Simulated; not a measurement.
## Rb2Te: band edges, effective masses and transport

How do electrons and holes move in Rb2Te? Find the band edges, their curvature and the transport coefficients against doping.

Program: an electronic-structure code. Level of theory: DFT LDA, scalar-relativistic, plane waves, PAW. Results are calculated unless marked as measured.

## 1. Set-up

Symmetry: Fm-3m, No. 225, cubic system. The conventional cell has a = 8.562 Å, b = 8.562 Å, c = 8.562 Å, α = 90.00°, β = 90.00°, γ = 90.00°. Nearest to Rb lie 4 Te at 3.71 Å. Nearest to Te lie 8 Rb at 3.71 Å. Farther neighbours and most contacts between anions are not listed.

## 2. A first look on a coarse mesh

A cheap first run: it tells metal from semiconductor and sets the mesh and the occupations of what follows.

Input file input.yaml:

```yaml
crystal:
  lattice:
    - [0.0, 4.281104, 4.281104]
    - [4.281104, 0.0, 4.281104]
    - [4.281104, 4.281104, 0.0]
  atoms:
    - { symbol: Rb, position: [0.25, 0.25, 0.25] }
    - { symbol: Rb, position: [0.75, 0.75, 0.75] }
    - { symbol: Te, position: [0.0, 0.0, 0.0] }
kpoints:
  mp_grid: { grid: [4, 4, 4] }
hamiltonian:
  xc: lda
scf:
  occupations: { method: gaussian, width: 0.1 }
output:
  forces: true
  stress: true
  eigenvalues: true
```

Run with:

```sh
> dft run input.yaml --threads 16 --pin off --max-ram 61440MiB --backend cuda --events-out ev --progress --plain --runs-dir out --max-vram 78GiB
```

Numbers of over 12 decimals in the logs are rounded to 6 here.

Output:

```text
Engine: dft, aarch64-unknown-linux-gnu
Pseudopotentials: kind: paw
Pseudopotential: Rb, paw, valence charge 9, recommended cutoff 420 eV (normal), Rb.paw
Pseudopotential: Te, paw, valence charge 16, recommended cutoff 420 eV (normal), Te.paw
Functional definition: SPW92
  exchange = slater_x
  correlation = pw_c
device memory: the entry about to start is reckoned to put 6.7 GiB on a device that reports 181.8 GiB free (of which the cap on the GPU budget leaves the run 78.0 GiB)
GPU FFT provider: cuFFT
GPU libraries: cuBLAS 13.8.1, cuFFT 12.4.0, cuSOLVER 12.3.2
GPU matrix products: emulated (plane waves: as basis.precision tells), large ones in fixed point in workspaces of 1.00 GiB
Crystal: 3 atoms, lattice volume = 156.927 Å³
Basis set: ecut = 420 eV, 3119 PW (Γ)
Bands: 21, of which v1, the nominal top of the filled ones, is band 17 counted from 1 (16 counted from 0)
Symmetry: 48 space group operations
Space group: Fm-3m (ITA 225), of the structure as read, at distance tolerance 5.4e-5 Å
k-points: 8 of 64
Non-local potential: Rb, projectors of the file, l = 0: 3, l = 1: 2, l = 2: 2
Non-local potential: Te, projectors of the file, l = 0: 2, l = 1: 2, l = 2: 2, l = 3: 2
PAW form: soft (Blöchl's): semilocal exchange-correlation on the pseudo side does not see the compensation charge
PAW frozen core: Rb, regenerated for the run's functional, and the local potential with it (the file was generated under x = pbe(κ = 0.804, μ = 0.219515), c = pbe(β = 0.066725))
PAW frozen core: Te, regenerated for the run's functional, and the local potential with it (the file was generated under x = pbe(κ = 0.804, μ = 0.219515), c = pbe(β = 0.066725))
PAW one-centre angular grid: Rb, 110 points (default); XC on 64 Gauss nodes
PAW one-centre angular grid: Te, 590 points (default); XC on 64 Gauss nodes
Initial density: superposition of atomic densities (neutral atoms: chi_scale 0, normalization atom), corrected by the library's trained network
Initial wavefunctions: pseudopotential atomic-orbital guess
GPU buffer pool allocated for 91125 grid points (all kernels)
GPU transforms: local potential and band sums: pruned to the plane-wave sphere, on 45×45×45
Functional: x = slater, c = lda
SCF iter   1: F=—  HF=-13171.700301 eV  |F-HF|=—  |Δ(HF+E_count)|=         —  Δρ=3.67e-3  dr2=1.23e-2  ethr=1.77e-3  ⟨swp⟩=8.4  Hψ=864  notcnv=0
preconditioner: auto → Resta (q_TF=auto, 2.114 Å⁻¹)  ε∞=2.3  [insulator: Δε(μ)=1.619 eV  Ē_g=11.415 eV  σ=0.100 eV  W_gap=1.00  n_scr=26 (ndim 8)  ℏωp=13.3 eV  f_vac=0.189  D(μ)=0.00/eV (n_scr^D=0)  ε∞_Penn≈2.3]
SCF iter   2: F=—  HF=-13171.698290 eV  |F-HF|=—  |Δ(HF+E_count)|=   2.01e-3  Δρ=1.89e-3  dr2=3.08e-3  ethr=3.61e-5  ⟨swp⟩=3.0  Hψ=367  notcnv=0
SCF iter   3: F=—  HF=-13171.698004 eV  |F-HF|=—  |Δ(HF+E_count)|=   2.86e-4  Δρ=3.29e-4  dr2=3.14e-4  ethr=9.06e-6  ⟨swp⟩=1.0  Hψ=168  notcnv=0
SCF iter   4: F=—  HF=-13171.697958 eV  |F-HF|=—  |Δ(HF+E_count)|=   4.59e-5  Δρ=7.12e-5  dr2=1.44e-5  ethr=9.23e-7  ⟨swp⟩=2.0  Hψ=191  notcnv=0
SCF iter   5: F=—  HF=-13171.698030 eV  |F-HF|=—  |Δ(HF+E_count)|=   7.23e-5  Δρ=1.55e-5  dr2=8.42e-7  ethr=4.23e-8  ⟨swp⟩=3.0  Hψ=264  notcnv=0
SCF iter   6: F=-13171.698031 eV  HF=-13171.698031 eV  |F-HF|=5.98e-9  |Δ(HF+E_count)|=   9.26e-7  Δρ=5.08e-6  dr2=5.59e-8  ethr=2.94e-10  ⟨swp⟩=8.2  Hψ=956  notcnv=0
SCF 1 converged in 6 iterations: F = -13171.698031 eV  dr2 = 5.59e-8
  greatest PAW one-centre occupation: 0.999 electrons in one spin orbital (limit 2), on the Te atom at site 2 (counted from 0), in its partial waves of l = 2
SCF converged after 6 iterations
Free energy (F): -13171.698031 eV
Harris-Foulkes:  -13171.698031 eV  (|F-HF|=5.98e-9)
Internal energy: -13171.698031 eV  (E = F + TS)
E sigma→0 (E₀):  -13171.698031 eV
Fermi energy:    3.323824 eV
--- Per-component energies (eV) ---
  E_band       = -507.600764
  E_kinetic    = 567.194060
  E_local      = -3120.839801  (includes V_loc(G=0)·N_el)
  E_nonlocal   = 50.553079
  E_hartree    = 1418.177469
  E_xc         = -381.678913
  E_vxc        = -377.292401  (∫ρ·V_xc dr)
  E_paw        = -9557.930295  (= ΣΔE_a)
  E_vpaw       = -463.583501  (= ΣTr[D̂ρ^β])
  E_aug_tail   = -0.000225  (compensation charges beyond the density's cutoff)
  E_ewald      = -2148.394585
  E_core_change = 1.221180  (= ΣΔE_core)
  E_smearing   = -0.000000  (= −TS)
  E_closure    = -0.000000  (closes the sum)
  Σ components = -13171.698031   (vs F -13171.698031, Δ=0.00e0)
--- Forces (eV/Å), atoms counted from 1 ---
  atom   1  Rb     0.00000000     0.00000000    -0.00000000
  atom   2  Rb    -0.00000000    -0.00000000     0.00000000
  atom   3  Te     0.00000000    -0.00000000    -0.00000000
  max |Σ_I F_I| component: 1.85e-17 eV/Å
--- Stress (GPa, compression-positive) ---
       -1.257350       0.000000       0.000000
        0.000000      -1.257350       0.000000
       -0.000000      -0.000000      -1.257350
  P = ⅓ Tr σ = -1.2573 GPa (-12.573 kbar)
--- Band table (eV; the first three rows and the last of 8) ---
  k-point 0: bands = [... 13 lower, -6.1506, 2.2902, 2.2902, 2.2902, 4.1416, 6.7446, 6.7446, 8.6939]
  k-point 1: bands = [... 13 lower, -6.0464, 1.9950, 2.3524, 2.3524, 5.1089, 6.8428, 6.8428, 7.6170]
  k-point 2: bands = [... 13 lower, -5.9537, 1.8745, 2.4159, 2.4159, 6.0358, 6.4333, 7.0461, 7.0461]
  k-point 7: bands = [... 13 lower, -5.9103, 2.0730, 2.0730, 2.4841, 5.5040, 6.8755, 6.8755, 7.7542]
```

Wall time 1.3 s (1 × NVIDIA GB200 with 16 threads of Arm Neoverse V2, shared host); peak memory 1 GiB.

The column dr2 measures how far the density is from self-consistency, as an energy; F and HF (Harris–Foulkes) agree once it is small.

Numbers from this step:

```
free energy                         : -13171.6980 eV
pressure                            : -1.257 GPa
energy per atom                     : -4390.5660 eV
volume per atom                     : 52.31 Å³/atom
VBM k                               : 0, -0.5, -0.5
CBM k                               : 0, 0, 0
gap on the ground-state mesh        : 1.647 eV
direct gap on the ground-state mesh : 1.851 eV
```

The cell starts stretched (-1.3 GPa), and the mesh shows a gap of 1.65 eV.

## 3. Relaxing the structure

Gaps and masses hang on the geometry, which is therefore relaxed at this level first.

input.yaml, the sections that differ from step 2:

```yaml
kpoints:
  mp_grid: { grid: [6, 6, 6] }
scf:
  occupations: { method: gaussian, width: 0.02 }
relax:
  adjacent_minimum: "off"
  f_tol: 0.005
  max_steps: 80
  cell: { stress_tol: 0.05 }
# crystal, hamiltonian, output: as in step 2
```

Output:

```text
[...]
Crystal: 3 atoms, lattice volume = 156.927 Å³
Basis set: ecut = 420 eV, 3119 PW (Γ)
Bands: 21, of which v1, the nominal top of the filled ones, is band 17 counted from 1 (16 counted from 0)
Symmetry: 48 space group operations
[...]
k-points: 16 of 216
[...]
SCF iter   1: F=—  HF=-13171.702331 eV  |F-HF|=—  |Δ(HF+E_count)|=         —  Δρ=3.71e-3  dr2=1.23e-2  ethr=1.77e-3  ⟨swp⟩=8.6  Hψ=1919  notcnv=0
[...]
SCF iter   2: F=—  HF=-13171.698975 eV  |F-HF|=—  |Δ(HF+E_count)|=   3.36e-3  Δρ=1.88e-3  dr2=3.13e-3  ethr=3.61e-5  ⟨swp⟩=3.1  Hψ=696  notcnv=0
[...]
SCF iter   7: F=-13171.698609 eV  HF=-13171.698609 eV  |F-HF|=4.79e-9  |Δ(HF+E_count)|=   6.56e-8  Δρ=1.29e-6  dr2=4.08e-9  ethr=2.94e-10  ⟨swp⟩=6.0  Hψ=1410  notcnv=0
SCF 1 converged in 7 iterations: F = -13171.698609 eV  dr2 = 4.08e-9
[...]
relax step   1: F+E_penalty+E_count = -13171.69860923 eV  Δ(F+E_penalty+E_count) = +0.000e0 eV  max|allowed force component| = 3.392e-17 eV/Å  Δτ_max = 0.0000 Å  P = -1.257 GPa  Ω = 156.927 Å³  (7 SCF iters, dr2 threshold 1.00e-7 eV, accepted)
[...]
Crystal: 3 atoms, lattice volume = 150.394 Å³
Basis set: ecut = 420 eV, 2891 PW (Γ)
[...]
iter 1 solved again at ethr=4.75e-6 eV; its pass at ethr=3.10e-3 eV (dr2=1.61e-3 eV) is discarded
[...]
SCF iter   2: F=—  HF=-13171.741831 eV  |F-HF|=—  |Δ(HF+E_count)|=   4.75e-4  Δρ=2.95e-4  dr2=2.34e-4  ethr=4.75e-6  ⟨swp⟩=2.0  Hψ=400  notcnv=0
[...]
SCF iter   5: F=-13171.741866 eV  HF=-13171.741866 eV  |F-HF|=2.64e-7  |Δ(HF+E_count)|=   2.09e-6  Δρ=8.00e-6  dr2=1.49e-7  ethr=8.82e-10  ⟨swp⟩=8.4  Hψ=1983  notcnv=0
SCF 2 converged in 5 iterations: F = -13171.741866 eV  dr2 = 1.49e-7
relax step   2: F+E_penalty+E_count = -13171.74186593 eV  Δ(F+E_penalty+E_count) = -4.326e-2 eV  max|allowed force component| = 1.203e-16 eV/Å  Δτ_max = 0.0000 Å  P = -0.830 GPa  Ω = 150.394 Å³  energy of the carried Pulay correction = +3.244e-4 eV  (5 SCF iters, dr2 threshold 3.00e-7 eV, accepted)
[...]
Crystal: 3 atoms, lattice volume = 139.156 Å³
[...]
SCF iter   6: F=-13171.766566 eV  HF=-13171.766566 eV  |F-HF|=1.85e-9  |Δ(HF+E_count)|=   2.78e-7  Δρ=9.75e-7  dr2=2.41e-9  ethr=8.82e-10  ⟨swp⟩=7.2  Hψ=1770  notcnv=0
SCF 3 converged in 6 iterations: F = -13171.766566 eV  dr2 = 2.41e-9
relax step   3: F+E_penalty+E_count = -13171.76656556 eV  Δ(F+E_penalty+E_count) = -2.470e-2 eV  max|allowed force component| = 6.785e-17 eV/Å  Δτ_max = 0.0000 Å  P = +0.221 GPa  Ω = 139.156 Å³  energy of the carried Pulay correction = +9.411e-4 eV  (6 SCF iters, dr2 threshold 3.00e-7 eV, accepted)
[...]
relax step   4: F+E_penalty+E_count = -13171.76776614 eV  Δ(F+E_penalty+E_count) = -1.201e-3 eV  max|allowed force component| = 4.934e-17 eV/Å  Δτ_max = 0.0000 Å  P = -0.025 GPa  Ω = 141.374 Å³  energy of the carried Pulay correction = +8.129e-4 eV  (5 SCF iters, dr2 threshold 1.22e-7 eV, accepted)
[...]
SCF iter   1: F=—  HF=-13171.767198 eV  |F-HF|=—  |Δ(HF+E_count)|=         —  Δρ=5.63e-5  dr2=6.69e-7  ethr=1.14e-7  ⟨swp⟩=4.2  Hψ=3122  notcnv=0
[...]
SCF iter   2: F=—  HF=-13171.767080 eV  |F-HF|=—  |Δ(HF+E_count)|=   1.18e-4  Δρ=2.77e-5  dr2=1.88e-7  ethr=1.97e-9  ⟨swp⟩=2.2  Hψ=612  notcnv=0
[...]
SCF iter   6: F=-13171.767080 eV  HF=-13171.767080 eV  |F-HF|=5.46e-12  |Δ(HF+E_count)|=  1.80e-10  Δρ=2.79e-8  dr2=2.18e-12  ethr=1.00e-12  ⟨swp⟩=7.3  Hψ=1979  notcnv=0
SCF 5 converged in 6 iterations: F = -13171.767080 eV  dr2 = 2.18e-12
relax step   5: F+E_penalty+E_count = -13171.76708010 eV  Δ(F+E_penalty+E_count) = +6.860e-4 eV  max|allowed force component| = 4.934e-17 eV/Å  Δτ_max = 0.0000 Å  P = -0.029 GPa  Ω = 141.374 Å³  stress off target by 2.85e-2 GPa  SCF on the basis re-selected at this cell (its energy is not comparable with the rows above)  (6 SCF iters)
basis re-selected at this cell: Δ(F+E_penalty+E_count) = +6.860e-4 eV, ΔP = -0.003 GPa vs the last step (what re-selecting the basis moved, of the pressure what is left beyond the Pulay correction that the steps carried, after the strain that the cell walked since its last selection, with what the two solves' SCF thresholds leave and, on support functions, any second-order correction that the steps lacked; it is no measure of the basis error at this ecutwfc). The dense FFT grid was sized anew with the basis: this SCF ran on 40×40×40 points, the steps before it on 45×45×45, so part of this shift can come from that change (see relax.cell in the input reference). [rest of the remark cut]
SCF converged after 6 iterations
Free energy (F): -13171.767080 eV
[...]
Internal energy: -13171.767080 eV  (E = F + TS)
E sigma→0 (E₀):  -13171.767080 eV
Fermi energy:    4.118030 eV
[...]
--- Stress (GPa, compression-positive) ---
       -0.028522      -0.000000      -0.000000
       -0.000000      -0.028522       0.000000
       -0.000000       0.000000      -0.028522
  P = ⅓ Tr σ = -0.0285 GPa (-0.285 kbar)
--- Band table (eV; the first three rows and the last of 16) ---
  k-point 0: bands = [... 13 lower, -5.5305, 2.8996, 2.8996, 2.8996, 5.0199, 7.4318, 7.4318, 9.7032]
  k-point 1: bands = [... 13 lower, -5.4382, 2.7215, 2.9444, 2.9444, 5.5759, 7.4938, 7.4938, 9.0220]
  k-point 2: bands = [... 13 lower, -5.2803, 2.5519, 3.0366, 3.0366, 6.5128, 7.6895, 7.6895, 8.0387]
  k-point 15: bands = [... 13 lower, -5.1558, 2.4980, 2.9610, 3.2085, 6.1379, 7.4266, 8.1802, 8.8075]
--- Relaxed structure (4 steps of the walk, 4 accepted, 1 SCFs on fresh bases) ---
  F+E_penalty+E_count = -13171.76708010 eV   max|allowed force component| = 4.934e-17 eV/Å   (the final SCF, on the basis selected at the relaxed cell)
  cell:  # Å, volume = 141.3744 Å³
    - [0, 4.134727, 4.134727]
    - [4.134727, 0, 4.134727]
    - [4.134727, 4.134727, 0]
  atoms:
    - { symbol: Rb, position: [0.25, 0.25, 0.25] }
    - { symbol: Rb, position: [0.75, 0.75, 0.75] }
    - { symbol: Te, position: [0, 0, 0] }
```

Run time: 2.7 s. Hardware: 1 × NVIDIA GB200 with 16 threads; peak memory 1.1 GiB.

Relaxation path:

```tsv
step	energy less that of the first step (eV)	largest force component (eV/Å)	pressure (GPa)	volume (Å³)
1	0.0000	0.0000	-1.26	156.93
2	-0.0433	0.0000	-0.83	150.39
3	-0.0680	0.0000	0.22	139.16
4	-0.0692	0.0000	-0.03	141.37
5*	-0.0685	0.0000	-0.03	141.37
```

Relaxation steps marked * repeat the geometry before them on a plane-wave basis chosen anew for their cell, so energy and pressure can jump there.

The run keeps the 48 symmetry operations that it works with, so distortions that break them were not tested.

```tsv
conventional cell, symmetrised	before	after	change
a (Å)	8.562	8.269	-3.4 %
b (Å)	8.562	8.269	-3.4 %
c (Å)	8.562	8.269	-3.4 %
volume (Å³/atom)	52.31	47.12	-9.9 %
```

The relaxed structure:

```xyz
3
Lattice="0.0000 4.1347 4.1347 4.1347 0.0000 4.1347 4.1347 4.1347 0.0000" Properties=species:S:1:pos:R:3 pbc="T T T"
Rb    2.0674    2.0674    2.0674
Rb    6.2021    6.2021    6.2021
Te    0.0000    0.0000    0.0000
```

This step gave:

```yaml
free_energy: -13171.7671 eV
pressure: -0.02852 GPa
energy_per_atom: -4390.5890 eV
volume_per_atom: 47.12 Å³/atom
gap_on_the_ground_state_mesh: 1.804 eV
direct_gap_on_the_ground_state_mesh: 2.120 eV
```

The relaxation ends with a pressure of -0.03 GPa.

## 4. Relaxation

This relaxation starts from the cell in which the run before ended, with a plane-wave basis chosen for that cell.

input.yaml: that of step 3 with these lines changed.

```diff
@@ -2,5 +2,5 @@
   lattice:
-    - [0.0, 4.281104, 4.281104]
-    - [4.281104, 0.0, 4.281104]
-    - [4.281104, 4.281104, 0.0]
+    - [0.0, 4.1347273409, 4.1347273409]
+    - [4.1347273409, 0.0, 4.1347273409]
+    - [4.1347273409, 4.1347273409, 0.0]
   atoms:
```

Output:

```text
[...]
GPU FFT provider: cuFFT
GPU libraries: cuBLAS 13.8.1, cuFFT 12.4.0, cuSOLVER 12.3.2
[...]
Crystal: 3 atoms, lattice volume = 141.374 Å³
Basis set: ecut = 420 eV, 2733 PW (Γ)
Bands: 21, of which v1, the nominal top of the filled ones, is band 17 counted from 1 (16 counted from 0)
Symmetry: 48 space group operations
[...]
k-points: 16 of 216
[...]
--- Relaxed structure (1 steps of the walk, 1 accepted, 1 SCFs on fresh bases) ---
[...]
cell:  # Å, volume = 141.3744 Å³
    - [0.0, 4.1347273409, 4.1347273409]
    - [4.1347273409, 0.0, 4.1347273409]
    - [4.1347273409, 4.1347273409, 0.0]
  atoms:
    - { symbol: Rb, position: [0.250000, 0.250000, 0.250000] }
    - { symbol: Rb, position: [0.750000, 0.750000, 0.750000] }
    - { symbol: Te, position: [0.0, 0.0, 0.0] }
[key lines of the parts left out:]
SCF converged after 5 iterations
Free energy (F): -13171.767080 eV
Fermi energy:    4.118031 eV
P = ⅓ Tr σ = -0.0285 GPa (-0.285 kbar)
```

It took 1.6 s on 1 × NVIDIA GB200 with 16 threads; peak memory 1 GiB.

Little changed from the start: no atom moved by 0.005 Å and no cell edge by 0.1 %.

## 5. Tighter thresholds

The runs that follow take small differences, which need a base closer to rest than an ordinary relaxation gives.

input.yaml, the sections that differ from step 4:

```yaml
scf:
  occupations: { method: fixed }
relax:
  adjacent_minimum: "off"
  f_tol: 0.001
  max_steps: 60
  cell: { stress_tol: 0.01 }
# crystal, kpoints, hamiltonian, output: as in step 4
```

Output:

```text
[...]
Crystal: 3 atoms, lattice volume = 141.374 Å³
Basis set: ecut = 420 eV, 2733 PW (Γ)
Bands: 21, of which v1, the nominal top of the filled ones, is band 17 counted from 1 (16 counted from 0)
Symmetry: 48 space group operations
[...]
k-points: 16 of 216
[...]
k-point 15: bands = [... 13 lower, -5.1408, 2.5101, 2.9744, 3.2227, 6.1509, 7.4431, 8.1975, 8.8244]
--- Relaxed structure (3 steps of the walk, 3 accepted, 1 SCFs on fresh bases) ---
[...]
cell:  # Å, volume = 141.1060 Å³
    - [0, 4.132110, 4.132110]
    - [4.132110, 0, 4.132110]
    - [4.132110, 4.132110, 0]
  atoms:
    - { symbol: Rb, position: [0.25, 0.25, 0.25] }
    - { symbol: Rb, position: [0.75, 0.75, 0.75] }
    - { symbol: Te, position: [0, 0, 0] }
[key lines of the parts left out:]
SCF converged after 5 iterations
Free energy (F): -13171.767103 eV
Fermi energy:    3.229961 eV
P = ⅓ Tr σ = -0.0000 GPa (-0.000 kbar)
```

The job ended after 2.5 s (1 × NVIDIA GB200 with 16 threads; peak memory 1 GiB; 3.5 s of CPU time).

Little changed from the start: no atom moved by 0.005 Å and no cell edge by 0.1 %.

This step gave:

| Item | Value |
| --- | --- |
| pressure | -1.91e-5 GPa |
| volume per atom | 47.04 Å³/atom |
| gap on the ground-state mesh | 1.807 eV |
| direct gap on the ground-state mesh | 2.125 eV |

(Continued in part 2 of 2.)

[Launcher and loader lines and one remark on files are left out of these logs.]

[Logs are printed without paths, hosts, clocks, repeated set-up lines and the standing remarks that a program may print on its own settings, such as how far it seeks lower states.]

[Hosts, paths, dates, database ids (printed as entryN), source tags and the programs' standing remarks are cut or masked in the printed files.]
